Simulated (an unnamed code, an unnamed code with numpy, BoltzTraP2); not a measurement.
# InP: hole mobility, acoustic against temperature, fitted and tested on a withheld row

The database entry behind the starting cell differs from later determinations by our own check (0.1 to 0.3 % short, probably kX units), so it need not match the best structure at ambient conditions.

System: InP, 1 In and 1 P in the cell, space group F-43m. Cell as run: a = 4.144, b = 4.144, c = 4.144 Å, angles 60.0, 60.0, 60.0°, 2 atoms. From the study “What limits the mobility in InP”.

Method: DFT LDA, scalar-relativistic, plane waves, PAW (unnamed code). Settings shared by all rows: cutoff 420 eV. The relaxation-time mobilities include in-scattering, computed again from the inputs after a first pass without it. The continuum model cannot tell whether a carrier traps itself on a few atoms, as holes do in many halides and oxides. Two models stand side by side: the polaron model dresses the carrier and counts polar modes alone, while the relaxation-time model keeps the bare mass and adds acoustic and impurity scattering, so their mobilities need not agree. Hellwarth's formula also reads low where kT is well under the phonon energy, by about 3kT/2ħω. These are closed-form models on parabolic, isotropic bands, good for trends.

Models at n = N_ionised = 1e16 cm^-3; no intervalley or optical deformation scattering.

The table, with one value held back:

| temperature (K) | hole mobility, acoustic (cm²/Vs) |
| --- | --- |
| 100 | 4170 |
| 150 | 2270 |
| 200 | 1470 |
| 300 | ? |
| 400 | 521 |
| 500 | 373 |
| 700 | 225 |

Choose a law, fit it, and give the withheld hole mobility, acoustic (temperature = 300 K).

**Law.** Phonon-limited mobilities often follow a power of the temperature over a limited range, a straight line of ln μ against ln T. Only rows from 200 K up are used. In symbols, ln μ = c0 + c1 ln T, with hole mobility, acoustic in cm²/Vs.

**Fit.** Least squares on 4 rows: the means are 6.01388 for ln T and 6.22162 for ln μ; the sums about the means are Sxx = 0.841449 and Sxy = -1.26038. So c1 = Sxy/Sxx = -1.4979 and c0 = 6.22162 − c1 × 6.01388 = 15.23.

| temperature (K) | ln T | ln μ | computed | fit | computed − fit |
| --- | --- | --- | --- | --- | --- |
| 200 | 5.2983 | 7.2930 | 1470 | 1471.0 | -1.0 |
| 400 | 5.9915 | 6.2558 | 521 | 520.8 | 0.2 |
| 500 | 6.2146 | 5.9216 | 373 | 372.8 | 0.2 |
| 700 | 6.5511 | 5.4161 | 225 | 225.2 | -0.2 |

The exponent is c1 = -1.5, so μ goes as T^-1.5 over this range. This recovers the T^(−3/2) law that the deformation-potential formula has built in.

**Prediction.** At temperature = 300 K, ln T = 5.7038, the fit gives ln μ = 6.6863, so the law predicts 801.3 cm²/Vs. The computed value is 802 cm²/Vs, within one unit of its last digit of the prediction. The row lies between fitted rows, so this is an interpolation.

Wall times in the study that this comes from, which may hold more runs than are used here (LDA, InP, 2 atoms), all on 4 threads of Intel Xeon Platinum 8259CL at 2.50GHz (Skylake/Cascade Lake), shared host:

| program | run | k-mesh | cutoff | dense mesh | runs | wall time |
| --- | --- | --- | --- | --- | --- | --- |
| unnamed code | SCF | 6×6×6 | 420 eV | – | 1 | 4.9 s |
| unnamed code | SCF | 10×10×10 | 420 eV | – | 1 | 9.7 s |
| unnamed code | SCF, dense-mesh levels and bands, from a saved state | 10×10×10 | 420 eV | 20×20×20 | 1 | 4.3 s |
| unnamed code | SCF and states at listed k-points, from a saved state | 10×10×10 | 420 eV | – | 1 | 2.9 s |
| BoltzTraP2 | BoltzTraP2 interpolation and integration | – | – | 20×20×20 | 1 | 12 s |
| unnamed code | SCF and states at listed k-points | 8×8×8 | 420 eV | – | 4 | 1.1 to 1.9 s each |
| unnamed code | SCF | 8×8×8 | 420 eV | – | 1 | 0.82 s |
| unnamed code | relaxation of atoms and states at listed k-points | 8×8×8 | 420 eV | – | 2 | 4 s each |
| unnamed code | DFPT phonons | 10×10×10 | 420 eV | – | 1 | 26 s |

[Hosts, paths, dates, database ids (printed as entryN), source tags and the programs' standing remarks are cut or masked in the printed files.]
